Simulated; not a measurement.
## HfC (Fm-3m): stress along the axis against strain, fitted and tested on a withheld row

The database entry behind the starting cell differs from later determinations by our own check (about 0.2 % long), so it need not match the best structure at ambient conditions.

System: HfC (Fm-3m), 1 C and 1 Hf in the cell. From the study “HfC (Fm-3m): modes against uniaxial strain along [110]”.

Method: DFT LDA, scalar-relativistic, plane waves, PAW; PAW set soft_1. Settings shared by all rows: cutoff 420 eV. Spin-orbit coupling is left out, which can matter for the heavy elements here. The PAW files were made for PBE; the program adapts parts of them to the functional of the run, but their partial waves stay those of PBE, an approximation that was not tested in this session. Only the zone centre was solved, so an instability at another wavevector cannot show here.

Stress is positive in compression; energies are extrapolated to zero smearing, and E0 is that at rest; the edges not held and the atoms are relaxed in each cell; all runs use 16×16×16 k points and Methfessel-Paxton smearing of 0.2 eV.

Results; the value marked ? is withheld:

```csv
strain (%),stress along the axis (GPa)
-4,19.58
-3,14.39
-2,9.39
-1,4.59
0,0.01
1,?
2,-8.76
3,-12.98
4,-17.00
```

**Question.** What stress along the axis should the row at strain = 1 % hold? Fit a suitable law to the other rows.

**Law.** Hooke's law makes the stress proportional to the strain at first, and higher-order elasticity bends the line, so a cubic is fitted; stress is positive in compression. In symbols, σ = c0 + c1 x + c2 x² + c3 x³, x in %, with stress along the axis in GPa.

**Fit.** Least squares on 8 rows gives c0 = -0.010986, c1 = -4.5325, c2 = 0.080895 and c3 = -0.0025957.

```
strain (%)  computed      fit  computed − fit
        -4     19.58   19.579           0.001
        -3     14.39   14.385           0.005
        -2      9.39    9.398          -0.008
        -1      4.59    4.605          -0.015
         0      0.01   -0.011           0.021
         2     -8.76   -8.773           0.013
         3    -12.98  -12.951          -0.029
         4    -17.00  -17.013           0.013
```

The slope at zero strain gives a Young’s modulus of −100 c1 = 453 GPa along [110].

**Prediction.** At strain = 1 % the law predicts -4.465 GPa. The computed value is -4.43 GPa, 0.035 above the prediction (0.8 % of it). The row lies between fitted rows, so this is an interpolation. The miss is 2.2 times the rms residual of the fit, 0.016.

Wall times in the study that this comes from, which may hold more runs than are used here (LDA, HfC, 2 atoms, cutoff 420 eV), all on 4 threads of Arm Neoverse V1, shared host:

| run | k-mesh | runs | wall time |
| --- | --- | --- | --- |
| cell relaxation | 8×8×8 | 1 | 2 s |
| cell relaxation | 16×16×16 | 10 | 2.9 to 36 s each |
| DFPT phonons | 16×16×16 | 9 | 15 to 63 s each |

[Logs are printed without paths, hosts, clocks, repeated set-up lines and the standing remarks that a program may print on its own settings, such as how far it seeks lower states.]

[Hosts, paths, dates, database ids (printed as entryN), source tags and the programs' standing remarks are cut or masked in the printed files.]
